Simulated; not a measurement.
## Bi2WO6 (Aea2): band gap by G0W0 on r2SCAN

Aim: the quasiparticle gap of Bi2WO6 (Aea2), starting from r2SCAN.

Program: an electronic-structure code. Level of theory: r2SCAN, then G0W0 on it, plane waves, PAW. Results are calculated unless marked as measured.

**1. Starting point**

It takes space group Aea2 (No. 41, orthorhombic). The conventional cell has a = 5.487 Å, b = 16.553 Å, c = 5.493 Å, α = 90.00°, β = 90.00°, γ = 90.00°. Nearest to Bi lie 6 O at 2.19 to 2.53 Å. W has 6 O at 1.81 to 2.15 Å nearest. Nearest to O lie 1 W at 1.88 Å and 2 Bi at 2.45 to 2.49 Å. Nearest to O lie 2 W at 1.81 to 2.15 Å. O has 4 Bi at 2.19 to 2.53 Å nearest. Farther neighbours and most contacts between anions are not listed.

The cell and positions are those that the Materials Project relaxed with its own functionals (PBE, PBE+U or r2SCAN), kept fixed. Spin-orbit coupling is left out unless a step names it. The default PAW set here is soft_2. Its files were made with PBE.

**2. Bands along the symmetry lines**

Levels along a band path and on the mesh show where this functional puts the band edges.

This step: DFT, r2SCAN, plane waves, PAW.

The input, input.yaml:

```yaml
crystal:
  lattice:
    - [5.48711112, 0.0, 0.0]
    - [0.0, 8.27625207, 2.74669485]
    - [0.0, -8.27625207, 2.74669485]
  atoms:
    - { symbol: Bi, position: [0.02362751, 0.71236433, 0.36571111] }
    - { symbol: Bi, position: [0.97637249, 0.36571111, 0.71236433] }
    - { symbol: Bi, position: [0.47637249, 0.21236433, 0.86571111] }
    - { symbol: Bi, position: [0.52362751, 0.86571111, 0.21236433] }
    - { symbol: W, position: [0.5, 0.50632939, 0.50632939] }
    - { symbol: W, position: [0.0, 0.00632939, 0.00632939] }
    - { symbol: O, position: [0.41903716, 0.54321996, 0.32793925] }
    - { symbol: O, position: [0.58096284, 0.32793925, 0.54321996] }
    - { symbol: O, position: [0.08096284, 0.04321996, 0.82793925] }
    - { symbol: O, position: [0.91903716, 0.82793925, 0.04321996] }
    - { symbol: O, position: [0.24442723, 0.19598959, 0.23919303] }
    - { symbol: O, position: [0.75557277, 0.23919303, 0.19598959] }
    - { symbol: O, position: [0.7622444, 0.00908548, 0.51016787] }
    - { symbol: O, position: [0.2377556, 0.51016787, 0.00908548] }
    - { symbol: O, position: [0.7377556, 0.50908548, 0.01016787] }
    - { symbol: O, position: [0.2622444, 0.01016787, 0.50908548] }
    - { symbol: O, position: [0.74442723, 0.73919303, 0.69598959] }
    - { symbol: O, position: [0.25557277, 0.69598959, 0.73919303] }
kpoints:
  mp_grid: { grid: [4, 4, 4] }
  band_path:
    path:
      - [[0.0, 0.0, 0.0], [0.0, 0.5, -0.5], [0.0, 0.27753553, -0.72246447]]
      - [[0.0, -0.27753553, -0.27753553], [0.0, 0.0, 0.0], [-0.5, 0.0, 0.0], [-0.5, -0.27753553, -0.27753553]]
      - [[-0.5, 0.27753553, -0.72246447], [-0.5, 0.5, -0.5], [0.0, 0.5, -0.5]]
      - [[0.0, 0.0, 0.0], [0.0, 0.0, -0.5], [-0.5, 0.0, -0.5], [-0.5, 0.0, 0.0], [-0.5, 0.5, -0.5]]
    npoints: 10
hamiltonian:
  xc: r2scan
scf:
  occupations: { method: fermi_dirac, width: 0.02 }
  n_extra_bands: 10
output:
  eigenvalues: true
```

Command:

```
$ dft run input.yaml --threads 32 --pin off --max-ram 129024MiB --backend cuda --events-out ev --progress --plain --runs-dir out --devices 1 --max-vram 157GiB  # rebuilt from the run's record
```

Numbers of over 12 decimals in the logs are rounded to 6 here.

The program printed:

```text
scf.n_extra_bands = 10 over 80 filled bands (N_el = 160.0): the run solves 90 bands
GPUs: using 1 of 1 available (devices: 1).
Engine: dft, aarch64-unknown-linux-gnu
Pseudopotentials: kind: paw
Pseudopotential: Bi, paw, valence charge 15, recommended cutoff 500 eV (meta_gga), Bi.paw
Pseudopotential: W, paw, valence charge 14, recommended cutoff 500 eV (meta_gga), W.paw
Pseudopotential: O, paw, valence charge 6, recommended cutoff 500 eV (meta_gga), O.paw
Functional definition: r2SCAN
  parameter k0 = 0.174
  parameter k1 = 0.065
  parameter a1 = 4.9479
  exchange = r2scan_x(k0 = k0, k1 = k1, a1 = a1)
  correlation = r2scan_c
device memory: the entry about to start is reckoned to put 17.3 GiB on a device that reports 182.5 GiB free (of which the cap on the GPU budget leaves the run 157.0 GiB)
GPU FFT provider: cuFFT
GPU libraries: cuBLAS 13.8.1, cuFFT 12.4.0, cuSOLVER 12.3.2
GPU matrix products: emulated (plane waves: as basis.precision tells), large ones in fixed point in workspaces of 1.00 GiB
Crystal: 18 atoms, lattice volume = 249.470 Å³
Basis set: ecut = 500 eV, 6301 PW (Γ), exchange–correlation on 180×256×256 points (64 copies of the dense FFT grid, shifted against one another)
Bands: 90, of which v1, the nominal top of the filled ones, is band 80 counted from 1 (79 counted from 0)
Symmetry: 4 space group operations
Space group: Aea2 (ITA 41), of the structure as read, at distance tolerance 6.3e-5 Å
k-points: 21 of 64 (time reversal used)
Non-local potential: Bi, projectors of the file, l = 0: 2, l = 1: 2, l = 2: 2, l = 3: 2
Non-local potential: W, projectors of the file, l = 0: 3, l = 1: 2, l = 2: 2, l = 3: 1
Non-local potential: O, projectors of the file, l = 0: 2, l = 1: 2, l = 2: 1
PAW form: soft (Blöchl's): semilocal exchange-correlation on the pseudo side does not see the compensation charge
PAW frozen core: Bi, regenerated for the run's functional (the file was generated under x = pbe(κ = 0.804, μ = 0.219515), c = pbe(β = 0.066725))
PAW frozen core: W, regenerated for the run's functional (the file was generated under x = pbe(κ = 0.804, μ = 0.219515), c = pbe(β = 0.066725))
PAW frozen core: O, regenerated for the run's functional (the file was generated under x = pbe(κ = 0.804, μ = 0.219515), c = pbe(β = 0.066725))
PAW one-centre angular grid: Bi, 590 points (default); XC on 160 Gauss nodes
PAW one-centre angular grid: W, 590 points (default); XC on 160 Gauss nodes
PAW one-centre angular grid: O, 302 points (default); XC on 160 Gauss nodes
Initial density: superposition of atomic densities (neutral atoms: chi_scale 0, normalization atom), corrected by the library's trained network
Initial wavefunctions: pseudopotential atomic-orbital guess
GPU buffer pool allocated for 184320 grid points (all kernels)
GPU transforms: local potential and band sums: pruned to the plane-wave sphere, on 45×64×64
Functional: x = r2scan, c = r2scan; τ floored in thin density (d = 2e-4 eV/Å³)
SCF iter   1: F=—  HF=-77263.532713 eV  |F-HF|=—  |Δ(HF+E_count)|=         —  Δρ=1.07e-2  dr2=3.07e-1  dr2_τ=9.55e-1  ethr=1.77e-3  ⟨swp⟩=6.0  Hψ=7088  notcnv=0  defer=2
preconditioner: auto → Resta (q_TF=auto, 2.534 Å⁻¹)  ε∞=4.3  [insulator: Δε(μ)=2.395 eV  Ē_g=15.583 eV  σ=0.020 eV  W_gap=1.00  n_scr=64 (ndim 8)  ℏωp=28.2 eV  f_vac=0.024  D(μ)=0.00/eV (n_scr^D=0)  ε∞_Penn≈4.3]
SCF iter   2: F=—  HF=-77263.783694 eV  |F-HF|=—  |Δ(HF+E_count)|=   2.51e-1  Δρ=5.81e-3  dr2=3.86e-2  dr2_τ=1.86e-2  ethr=1.92e-4  ⟨swp⟩=3.0  Hψ=3530  notcnv=0  defer=69
SCF iter   3: F=—  HF=-77263.786000 eV  |F-HF|=—  |Δ(HF+E_count)|=   2.31e-3  Δρ=2.91e-3  dr2=1.33e-2  dr2_τ=1.04e-3  ethr=2.42e-5  ⟨swp⟩=2.0  Hψ=2718  notcnv=0  defer=69
SCF iter   4: F=—  HF=-77263.786798 eV  |F-HF|=—  |Δ(HF+E_count)|=   7.98e-4  Δρ=8.24e-4  dr2=1.39e-3  dr2_τ=2.52e-4  ethr=8.30e-6  ⟨swp⟩=2.2  Hψ=3128  notcnv=0  defer=69
SCF iter   5: F=—  HF=-77263.786936 eV  |F-HF|=—  |Δ(HF+E_count)|=   1.38e-4  Δρ=2.47e-4  dr2=9.77e-5  dr2_τ=1.29e-5  ethr=8.70e-7  ⟨swp⟩=2.0  Hψ=2847  notcnv=0  defer=69
SCF iter   6: F=—  HF=-77263.786543 eV  |F-HF|=—  |Δ(HF+E_count)|=   3.93e-4  Δρ=9.42e-5  dr2=2.28e-5  dr2_τ=1.88e-6  ethr=6.11e-8  ⟨swp⟩=2.0  Hψ=2833  notcnv=0  defer=69
SCF iter   7: F=—  HF=-77263.786542 eV  |F-HF|=—  |Δ(HF+E_count)|=   6.65e-7  Δρ=2.86e-5  dr2=2.02e-6  dr2_τ=1.96e-7  ethr=1.43e-8  ⟨swp⟩=2.0  Hψ=2895  notcnv=0  defer=69
SCF iter   8: F=—  HF=-77263.786542 eV  |F-HF|=—  |Δ(HF+E_count)|=   5.97e-8  Δρ=1.24e-5  dr2=3.70e-7  dr2_τ=4.64e-8  ethr=1.26e-9  ⟨swp⟩=2.0  Hψ=2891  notcnv=0  defer=69
SCF iter   9: F=-77263.786542 eV  HF=-77263.786542 eV  |F-HF|=7.04e-9  |Δ(HF+E_count)|=   4.66e-9  Δρ=3.49e-6  dr2=3.32e-8  dr2_τ=1.12e-9  ethr=6.25e-11  ⟨swp⟩=8.8  Hψ=5019  notcnv=0
SCF 1 converged in 9 iterations: F = -77263.786542 eV  dr2 = 3.32e-8
  greatest PAW one-centre occupation: 0.999 electrons in one spin orbital (limit 2), on the W atom at site 5 (counted from 0), in its partial waves of l = 0
concurrent solve slots: 29 of 32 are kept, ahead of what memory takes: no pass of the eigensolver takes more rounds on 29
device memory: the entry about to start is reckoned to put 14.2 GiB on a device that reports 182.5 GiB free (of which the cap on the GPU budget leaves the run 157.0 GiB)
NSCF: frozen V_eff on 114 k-points
SCF converged after 9 iterations
Free energy (F): -77263.786542 eV
Harris-Foulkes:  -77263.786542 eV  (|F-HF|=7.04e-9)
Internal energy: -77263.786542 eV  (E = F + TS)
E sigma→0 (E₀):  -77263.786542 eV
Fermi energy:    10.379814 eV
--- Per-component energies (eV) ---
  E_band       = -912.336880
  E_kinetic    = 4207.340615
  E_local      = -11758.979106  (includes V_loc(G=0)·N_el)
  E_nonlocal   = 2831.031989
  E_hartree    = 3980.076300
  E_xc         = -1942.482567
  E_vxc        = -2410.873834  (∫ρ·V_xc dr)
  E_paw        = -61858.395240  (= ΣΔE_a)
  E_vpaw       = -1891.072371  (= ΣTr[D̂ρ^β])
  E_aug_tail   = 0.011604  (compensation charges beyond the density's cutoff)
  E_vtau       = 150.044357  (kinetic-family band-sum trace: ∫τ·v_τ [+ j·A + Jᵃ·Aᵃ] dr)
  E_ewald      = -12724.333137
  E_core_change = 1.943000  (= ΣΔE_core)
  E_smearing   = -0.000000  (= −TS)
  E_closure    = -0.000000  (closes the sum)
  Σ components = -77263.786542   (vs F -77263.786542, Δ=0.00e0)
--- Band table (eV; the first three rows and the last of 21) ---
  k-point 0: bands = [... 76 lower, 8.5817, 8.6963, 8.7625, 9.0805, 11.5299, 12.7617, 12.8409, 13.0804, ... 6 higher]
  k-point 1: bands = [... 76 lower, 8.6024, 8.7085, 8.7436, 9.0780, 11.9022, 12.7966, 13.1039, 13.3358, ... 6 higher]
  k-point 2: bands = [... 76 lower, 8.6881, 8.6881, 8.9424, 8.9424, 12.7558, 12.7558, 13.0283, 13.0283, ... 6 higher]
  k-point 20: bands = [... 76 lower, 8.4713, 8.4713, 8.9728, 8.9728, 12.4691, 12.4691, 12.9125, 12.9125, ... 6 higher]
```

It took 3 s on 1 × NVIDIA GB200 with 32 threads of Arm Neoverse V2, shared host; peak memory 1.7 GiB; 31 s of CPU time.

This step gave:

```yaml
filled_bands: 80
gap: 2.260 eV
valence_top_at: Y
conduction_bottom_at: Y
least_direct_gap: 2.260 eV
```

Over mesh and path the gap is 2.260 eV, direct, at k = (0.000, 0.500, -0.500).

The electronic bands at the labelled points (eV, zero at the top of the highest nominally filled band):

```
     point  band 77  band 78  band 79  band 80  band 81  band 82  band 83  band 84
         Γ    -0.67    -0.56    -0.49    -0.18     2.27     3.51     3.59     3.82
   halfway    -0.67    -0.57    -0.52    -0.07     2.27     3.47     3.48     3.79
         Y    -0.67    -0.57    -0.48     0.00     2.26     3.35     3.43     3.76
   halfway    -0.85    -0.57    -0.50    -0.04     2.59     3.38     3.65     3.88
        F0    -0.58    -0.50    -0.48    -0.20     3.36     3.42     3.84     3.85
jump to Δ0    -0.58    -0.50    -0.48    -0.20     3.36     3.42     3.84     3.85
   halfway    -0.64    -0.53    -0.50    -0.23     2.72     3.59     3.87     4.11
         Γ    -0.67    -0.56    -0.49    -0.18     2.27     3.51     3.59     3.82
   halfway    -0.61    -0.61    -0.39    -0.28     2.51     3.51     3.92     4.15
         Z    -0.59    -0.59    -0.36    -0.36     3.35     3.35     3.93     3.93
   halfway    -0.34    -0.34    -0.28    -0.28     3.50     3.50     3.87     3.87
        B0    -0.36    -0.36    -0.15    -0.15     3.49     3.49     3.98     3.98
jump to G0    -0.36    -0.36    -0.15    -0.15     3.49     3.49     3.98     3.98
   halfway    -0.58    -0.58    -0.22    -0.22     3.38     3.38     3.74     3.74
         T    -0.78    -0.78    -0.28    -0.28     3.21     3.21     3.66     3.66
   halfway    -0.76    -0.75    -0.45    -0.05     2.45     3.33     3.54     3.84
         Y    -0.67    -0.57    -0.48     0.00     2.26     3.35     3.43     3.76
 jump to Γ    -0.67    -0.56    -0.49    -0.18     2.27     3.51     3.59     3.82
   halfway    -0.65    -0.55    -0.51    -0.18     2.65     3.54     3.85     4.08
         S    -0.57    -0.57    -0.31    -0.31     3.50     3.50     3.77     3.77
   halfway    -0.40    -0.40    -0.24    -0.24     3.50     3.50     3.86     3.86
         R    -0.26    -0.26    -0.21    -0.21     3.50     3.50     4.01     4.01
   halfway    -0.41    -0.37    -0.28    -0.27     3.48     3.48     3.83     3.85
         Z    -0.59    -0.59    -0.36    -0.36     3.35     3.35     3.93     3.93
   halfway    -0.70    -0.70    -0.32    -0.32     3.29     3.29     3.75     3.75
         T    -0.78    -0.78    -0.28    -0.28     3.21     3.21     3.66     3.66
```

[end of part 1 of 2]

[Paths, hosts, dates, memory and timing lines, banners, echoed tables and standing remarks are left out of the program output.]

[Logs are printed without paths, hosts, clocks, repeated set-up lines and the standing remarks that a program may print on its own settings, such as how far it seeks lower states.]

[Runs of the session that timed out or met a known fault of the program may be left out.]

[Cells called generated may have been cut or substituted from an entry of the Crystallography Open Database or the Materials Project.]

[Hosts, paths, dates, database ids (printed as entryN), source tags and the programs' standing remarks are cut or masked in the printed files.]

[Where an RPA ε∞ is given, it is that of the G0W0 mesh and is not shown converged in it. Names of k-points follow the symmetry that the program found, which can be lower than the space group named. Band edges on a path are those of the sampled points; other points can move an edge, and change direct to indirect where valleys lie close.]

[Hybrid gaps are those of their k-mesh and are not shown converged in it.]
